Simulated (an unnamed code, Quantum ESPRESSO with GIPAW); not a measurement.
# 43Ca and 35Cl NMR of CaCl2, calculated

Wanted: NMR shieldings for each site of CaCl2.

Program: Quantum ESPRESSO with GIPAW 8.0dev (patched build). Level of theory: DFT, PBE, plane-wave PAW (pslibrary 1.0.0 recipes), scalar-relativistic, GIPAW; a patched development version of the program. Results are calculated unless marked as measured.

**1. Set-up**

The structure is tetragonal, space group P4_2/mnm (No. 136). Conventional cell: a = 6.405 Å, b = 6.405 Å, c = 4.184 Å, α = 90.00°, β = 90.00°, γ = 90.00°. Nearest to Ca lie 6 Cl at 2.75 Å. Cl has 3 Ca at 2.75 Å nearest. Farther neighbours and most contacts between anions are not listed.

The cell is a computed entry of the Materials Project; it need not be the form that is stable at ambient conditions.

**2. The SCF step**

The shielding is a linear response of the occupied states, which this run provides. It is converged far beyond what an energy needs, since the response uses the wavefunctions themselves. No empty states are asked for: the response is solved without them. The mesh has a spacing of 0.38 Å⁻¹ at most. The PAW files were made with ld1.x from the pslibrary 1.0.0 recipes, with GIPAW reconstruction switched on.

Input file scf.in:

```
&control
  calculation = 'scf'
  prefix = 'x'
  outdir = './tmp/'
  pseudo_dir = './'
/
&system
  ibrav = 0
  nat = 6
  ntyp = 2
  ecutwfc = 55
  ecutrho = 330
  nbnd = 24
/
&electrons
  conv_thr = 1.0d-10
  mixing_beta = 0.7
  electron_maxstep = 100
/
ATOMIC_SPECIES
  Ca 40.078 Ca.pbe-spn-kjpaw_psl.1.0.0-gipaw.UPF
  Cl 35.450 Cl.pbe-n-kjpaw_psl.1.0.0-gipaw.UPF
CELL_PARAMETERS angstrom
  6.40523845 0.00000000 0.00000000
  0.00000000 6.40523845 0.00000000
  0.00000000 0.00000000 4.18432545
ATOMIC_POSITIONS crystal
  Ca 0.00000000 0.00000000 0.00000000
  Ca 0.50000000 0.50000000 0.50000000
  Cl 0.19679613 0.80320387 0.50000000
  Cl 0.30320387 0.30320387 0.00000000
  Cl 0.80320387 0.19679613 0.50000000
  Cl 0.69679613 0.69679613 0.00000000
K_POINTS automatic
  3 3 4 1 1 1
```

Launch:

```sh
$ mpirun -np 2 pw.x -nk 2 -in scf.in > scf.out
```

Output:

```text
using ibrav=0 with symmetry is DISCOURAGED, use correct ibrav instead

     bravais-lattice index     =            0
     lattice parameter (alat)  =      12.1041  a.u.
     unit-cell volume          =    1158.4910 (a.u.)^3
     number of atoms/cell      =            6
     number of atomic types    =            2
     number of electrons       =        48.00
     number of Kohn-Sham states=           24
     kinetic-energy cutoff     =      55.0000  Ry
     charge density cutoff     =     330.0000  Ry
     scf convergence threshold =      1.0E-10
     mixing beta               =       0.7000
     number of iterations used =            8  plain     mixing
     Exchange-correlation= SLA-PW-PBX-PBC
                           (   1   4   3   4   0   0   0)
[...]
Ca               10.00    40.07800     Ca( 1.00)
     Cl                7.00    35.45000     Cl( 1.00)

     16 Sym. Ops., with inversion, found ( 8 have fractional translation)
[...]
number of k points=     6
[...]
Dense  grid:   117269 G-vectors     FFT dimensions: (  72,  72,  48)

     Smooth grid:    63805 G-vectors     FFT dimensions: (  60,  60,  40)

     Check: negative core charge=   -0.000001

     Initial potential from superposition of free atoms

     starting charge      47.9903, renormalised to      48.0000
     Starting wfcs are   32 randomized atomic wfcs

     Self-consistent Calculation

     iteration #  1     ecut=    55.00 Ry     beta= 0.70
     Davidson diagonalization with overlap
     ethr =  1.00E-02,  avg # of iterations =  1.8

     Threshold (ethr) on eigenvalues was too large:
     Diagonalizing with lowered threshold

     Davidson diagonalization with overlap
     ethr =  4.89E-04,  avg # of iterations =  5.3

     total energy              =    -585.33459135 Ry
     estimated scf accuracy    <       0.17774129 Ry

     iteration #  2     ecut=    55.00 Ry     beta= 0.70
     Davidson diagonalization with overlap
     ethr =  3.70E-04,  avg # of iterations =  5.0

     total energy              =    -585.40943308 Ry
     estimated scf accuracy    <       0.04923263 Ry

     iteration #  3     ecut=    55.00 Ry     beta= 0.70
[...]
total energy              =    -585.41535950 Ry
     estimated scf accuracy    <       0.00382263 Ry

[...]
total energy              =    -585.42148715 Ry
[...]
iteration # 25     ecut=    55.00 Ry     beta= 0.70
     Davidson diagonalization with overlap
     ethr =  2.58E-13,  avg # of iterations =  1.8

     total energy              =    -585.42148715 Ry
     estimated scf accuracy    <          1.4E-10 Ry

     iteration # 26     ecut=    55.00 Ry     beta= 0.70
     Davidson diagonalization with overlap
     ethr =  2.58E-13,  avg # of iterations =  4.7

     End of self-consistent calculation
     [one-electron energies left out]

!    total energy              =    -585.42148715 Ry
     total all-electron energy =     -6414.637850 Ry
     estimated scf accuracy    <          7.4E-13 Ry

     The total energy is the sum of the following terms:
     one-electron contribution =    -103.04091472 Ry
     hartree contribution      =      68.08836917 Ry
     xc contribution           =     -67.86056552 Ry
     ewald contribution        =    -180.86148457 Ry
     one-center paw contrib.   =    -301.74689151 Ry

     convergence has been achieved in  26 iterations
[...]
JOB DONE.
```

It took 64 s on 2 MPI ranks of Arm Neoverse V2, shared host; peak memory 0.6 GiB.

It converged in 26 cycles to an estimated accuracy of 7e-13 Ry, on 6 irreducible k-points.

**3. GIPAW: job nmr**

A uniform field breaks periodicity, so gipaw.x applies it as a wave of small q and takes the limit. It solves for the first-order states, builds the induced current and gets the field at each nucleus by Biot–Savart; the PAW spheres add what the smooth waves miss near the nuclei. pawproj makes the reconstruction use the PAW data sets' own projectors.

Input file nmr.in:

```
&inputgipaw
  job = 'nmr'
  prefix = 'x'
  tmp_dir = './tmp/'
  restart_mode = 'from_scratch'
  verbosity = 'low'
  q_gipaw = 0.01
  spline_ps = .true.
  conv_threshold = 1.0d-14
  use_nmr_macroscopic_shape = .true.
  pawproj(1) = .true.
  pawproj(2) = .true.
/
```

Launch:

```sh
$ mpirun -np 2 gipaw.x -nk 2 -in nmr.in > nmr.out
```

Output:

```text
[banner, memory and clock lines left out]
[a note of our patched build left out]

     Parallelizing q-star over 1 images

     IMPORTANT: XC functional enforced from input :
     Exchange-correlation= PBE
                           (   1   4   3   4   0   0   0)
     Any further DFT definition will be discarded
     Please, verify this is what you really want

     Check: negative core charge=   -0.000001
[...]
projs nearly linearly dependent: l=0  n1,n2= 1, 2  s=  0.99170024
[...]
alpha_pv=     76.7465 eV

     spline_ps is .false., expect some extrapolation errors

     q-space interpolation up to    66.00 Rydberg

     GIPAW job: nmr
     NMR macroscopic correction: yes
             0.6667          0.0000          0.0000
             0.0000          0.6667          0.0000
             0.0000          0.0000          0.6667
[...]
Computing the magnetic susceptibility     isolve=0    ethr=  0.1000E-13
     Starting from scratch
     k-point #    1 of     3      pool #  1    cpu time:       2.3
[...]
End of magnetic susceptibility calculation

     f-sum rule (1st term):
           -51.5104          0.0000          0.0000
             0.0000        -51.5104          0.0000
             0.0000          0.0000        -51.4919

     f-sum rule (2nd term):
            -1.1378          0.0000          0.0000
             0.0000         -1.1378          0.0000
             0.0000          0.0000         -1.1383

     f-sum rule (should be   -52.6493):
           -52.6482          0.0000          0.0000
             0.0000        -52.6482          0.0000
             0.0000          0.0000        -52.6303

[... susceptibilities left out ...]
     Contributions to the NMR chemical shifts: -------------------------------

     Macroscopic shape contribution in ppm:                    8.39
             8.3464         -0.0000         -0.0000
            -0.0000          8.3464         -0.0000
            -0.0000         -0.0000          8.4697

     Core contribution in ppm:

     Atom  1  Ca  pos: (  0.000000  0.000000  0.000000)  core sigma:        1265.05
     Atom  2  Ca  pos: (  0.500000  0.500000  0.326633)  core sigma:        1265.05
     Atom  3  Cl  pos: (  0.196796  0.803204  0.326633)  core sigma:        1050.85
     Atom  4  Cl  pos: (  0.303204  0.303204  0.000000)  core sigma:        1050.85
     Atom  5  Cl  pos: (  0.803204  0.196796  0.326633)  core sigma:        1050.85
     Atom  6  Cl  pos: (  0.696796  0.696796  0.000000)  core sigma:        1050.85

     Bare contribution in ppm:

     Atom  1  Ca  pos: (  0.000000  0.000000  0.000000)  bare sigma:          88.29
[...]
Atom  2  Ca  pos: (  0.500000  0.500000  0.326633)  bare sigma:          88.29
[...]
Atom  3  Cl  pos: (  0.196796  0.803204  0.326633)  bare sigma:          66.10
[...]
Atom  4  Cl  pos: (  0.303204  0.303204  0.000000)  bare sigma:          66.10
[...]
Atom  5  Cl  pos: (  0.803204  0.196796  0.326633)  bare sigma:          66.10
[...]
Atom  6  Cl  pos: (  0.696796  0.696796  0.000000)  bare sigma:          66.10
[...]
Diamagnetic contribution in ppm:

     Atom  1  Ca  pos: (  0.000000  0.000000  0.000000)  dia sigma:          -4.22
[...]
Atom  2  Ca  pos: (  0.500000  0.500000  0.326633)  dia sigma:          -4.22
[...]
Atom  3  Cl  pos: (  0.196796  0.803204  0.326633)  dia sigma:          -8.14
[...]
Atom  4  Cl  pos: (  0.303204  0.303204  0.000000)  dia sigma:          -8.14
[...]
Atom  5  Cl  pos: (  0.803204  0.196796  0.326633)  dia sigma:          -8.14
[...]
Atom  6  Cl  pos: (  0.696796  0.696796  0.000000)  dia sigma:          -8.14
[...]
Paramagnetic contribution in ppm:

     Atom  1  Ca  pos: (  0.000000  0.000000  0.000000)  para sigma:        -582.47
[...]
Atom  2  Ca  pos: (  0.500000  0.500000  0.326633)  para sigma:        -582.47
[...]
Atom  3  Cl  pos: (  0.196796  0.803204  0.326633)  para sigma:        -505.78
[...]
Atom  4  Cl  pos: (  0.303204  0.303204  0.000000)  para sigma:        -505.78
[...]
Atom  5  Cl  pos: (  0.803204  0.196796  0.326633)  para sigma:        -505.78
[...]
Atom  6  Cl  pos: (  0.696796  0.696796  0.000000)  para sigma:        -505.78
[...]
Paramagnetic US occ-occ contribution in ppm:

     Atom  1  Ca  pos: (  0.000000  0.000000  0.000000)  para_oo sigma:          -1.17
[...]
Atom  2  Ca  pos: (  0.500000  0.500000  0.326633)  para_oo sigma:          -1.17
[...]
Atom  3  Cl  pos: (  0.196796  0.803204  0.326633)  para_oo sigma:           1.57
[...]
Atom  4  Cl  pos: (  0.303204  0.303204  0.000000)  para_oo sigma:           1.57
[...]
Atom  5  Cl  pos: (  0.803204  0.196796  0.326633)  para_oo sigma:           1.57
[...]
Atom  6  Cl  pos: (  0.696796  0.696796  0.000000)  para_oo sigma:           1.57
[...]
Paramagnetic US L_R Q_R contribution in ppm:

     Atom  1  Ca  pos: (  0.000000  0.000000  0.000000)  para_lq sigma:         279.23
[...]
Atom  2  Ca  pos: (  0.500000  0.500000  0.326633)  para_lq sigma:         279.23
[...]
Atom  3  Cl  pos: (  0.196796  0.803204  0.326633)  para_lq sigma:         148.47
[...]
Atom  4  Cl  pos: (  0.303204  0.303204  0.000000)  para_lq sigma:         148.47
[...]
Atom  5  Cl  pos: (  0.803204  0.196796  0.326633)  para_lq sigma:         148.47
[...]
Atom  6  Cl  pos: (  0.696796  0.696796  0.000000)  para_lq sigma:         148.47
[...]
Total NMR chemical shifts in ppm: ---------------------------------------
     (adopting the Simpson convention for anisotropy and asymmetry)-----------

     Atom  1  Ca  pos: (  0.000000  0.000000  0.000000)  Total sigma:        1053.10
          1046.3733         17.2421         -0.0000
            17.2421       1046.3733          0.0000
            -0.0000          0.0000       1066.5519

     Ca      1    anisotropy:    -35.95    eta:    0.1225
[...]
Atom  2  Ca  pos: (  0.500000  0.500000  0.326633)  Total sigma:        1053.10
[... its tensor is left out ...]
     Atom  3  Cl  pos: (  0.196796  0.803204  0.326633)  Total sigma:         761.45
           763.0180        -95.3922          0.0000
           -95.3922        763.0180         -0.0000
             0.0000         -0.0000        758.3182

     Cl      3    anisotropy:    145.44    eta:    0.9354
[...]
Atom  4  Cl  pos: (  0.303204  0.303204  0.000000)  Total sigma:         761.45
[... its tensor is left out ...]
     Atom  5  Cl  pos: (  0.803204  0.196796  0.326633)  Total sigma:         761.45
[... its tensor is left out ...]
     Atom  6  Cl  pos: (  0.696796  0.696796  0.000000)  Total sigma:         761.45
[... its tensor is left out ...]
```

Run time: 5.8 min. Hardware: 2 MPI ranks; peak memory 0.52 GiB.

The f-sum rule is met to 0.019 of 52.6 (0.04 %). Converged shieldings require that this miss be small, but a small miss does not prove them.

From the symmetric part of each tensor, with principal values σ11 ≤ σ22 ≤ σ33: σ_iso is their mean, the span is σ33 − σ11 and the skew 3(σ_iso − σ22)/span. (gipaw.x prints an anisotropy in another convention.)

| site | atom no. | atoms in cell | σ_iso (ppm) | span (ppm) | skew |
| --- | --- | --- | --- | --- | --- |
| Ca | 1 | 2 | 1045 | 37 | -0.85 |
| Cl | 3 | 4 | 753.1 | 190.8 | 0.05 |

The printed totals hold a macroscopic shape term of 8.4 ppm, which is taken off the shieldings here and below (some reference lines add a sphere's term back, as they say). It is the term of a spherical sample, from the valence susceptibility, a rough estimate, since the susceptibility converges slowly and lacks part of the PAW terms. Differences within the crystal don't depend on it, but shieldings of different compounds can't be compared to better than a few ppm without it.

In this run the largest span is that of Cl (site symmetry m2m), with principal values 659.3, 749.8 and 850.1 ppm.

43Ca and 35Cl also have a quadrupolar coupling here. It is not given: on PAW files the efg job of this gipaw.x leaves out the augmentation charge of neighbouring atoms and can miss by tens of per cent.

**4. NMR parameters by site**

Covalently bonded atoms count as neighbours within 1.18 times the sum of their radii. Otherwise a cation's neighbours lie within 1.2 times its shortest bond (1.3 for large cations, each anion's radius taken off where they differ), and an anion's are the cations that count it.

| site | atom no. | atoms in cell | surroundings | bonds (Å) | σ_iso (ppm) |
| --- | --- | --- | --- | --- | --- |
| Ca | 1 | 2 | CaCl6 | 2.748 | 1045 |
| Cl | 3 | 4 | bound to Ca3 | 2.748 | 753.1 |

**5. What the settings change**

Each row names what was changed: another q tests the long-wave limit; another functional shows how far the paramagnetic term hangs on the exchange-correlation form; another cutoff tests the basis.

Changes of σ_iso (ppm) against the run above (PBE, cutoffs 55 and 330 Ry, mesh 3×3×4, 14 min). Times are CPU times of pw.x and gipaw.x together, on 2 MPI ranks of Arm Neoverse V2, shared host; on a shared host they are rough.

| run | CPU time | f-sum miss | Ca | Cl |
| --- | --- | --- | --- | --- |
| q_gipaw 0.003 | 14 min | 0.019 | -0.0 | +0.0 |
| revPBE | 14 min | 0.016 | +13.0 | +20.7 |
| cutoffs 45 and 280 Ry (coarse on purpose) | 11 min | 0.021 | -8.7 | +0.3 |

The largest move is +20.7 ppm, on Cl, from revPBE.

**6. What goes wrong with a poor setting**

For contrast, the same job on a spoilt input.

nmr.in, as its differences from that of step 3:

```diff
@@ -1,3 +1,3 @@
 &inputgipaw
-  job = 'nmr'
+  job = 'cs'
   prefix = 'x'
```

Output:

```text
[a note of our patched build left out]

     Parallelizing q-star over 1 images

     IMPORTANT: XC functional enforced from input :
     Exchange-correlation= PBE
                           (   1   4   3   4   0   0   0)
     Any further DFT definition will be discarded
     Please, verify this is what you really want

     Check: negative core charge=   -0.000001
[...]
projs nearly linearly dependent: l=0  n1,n2= 1, 2  s=  0.99170024
[...]
alpha_pv=     76.7465 eV

     spline_ps is .false., expect some extrapolation errors

     q-space interpolation up to    66.00 Rydberg

     GIPAW job: cs

     Error in routine gipaw_main:
     wrong or undefined job in input

     stopping ...
```

Elapsed: 2.8 s, on 2 MPI ranks; peak memory 0.48 GiB.

The program stopped with an error: Error in routine gipaw_main: wrong or undefined job in input. The fault: an unknown job. 

**7. What came out**

| Quantity | Value |
| --- | --- |
| 43Ca shielding without shape term | 1045 ppm |
| 35Cl shielding without shape term | 753.1 ppm |

In words: 43Ca has one site (CaCl6), with isotropic shielding 1045 ppm (shape term left out). A shift needs a reference, δ = σ_ref − σ, fixed on measured compounds; for 43Ca of this kind at this level too few were at hand, or they scattered too widely about a line, so none is given. A finer mesh and a higher cutoff were not carried through on these files. The cheaper run with cutoffs 45 and 280 Ry takes about 80 % of the time and is off by 8.7 ppm on Ca. The largest change with the functional is 20.7 ppm in absolute shielding; part of that drops out once each functional has its own reference line. This build of gipaw.x prints that it is not audited and that its numbers are no references by themselves. It also reports spline_ps as false although the input sets it; why was not traced.

[Banner, clock, file and message-heading lines were taken out of the pw.x and gipaw.x logs.]

[Logs are printed without paths, hosts, clocks, repeated set-up lines and the standing remarks that a program may print on its own settings, such as how far it seeks lower states.]

[Hosts, paths, dates, database ids (printed as entryN), source tags and the programs' standing remarks are cut or masked in the printed files.]

[Where no reference line passes its bar on scatter, no shift is given, so a measured shift of this compound may stand uncompared.]
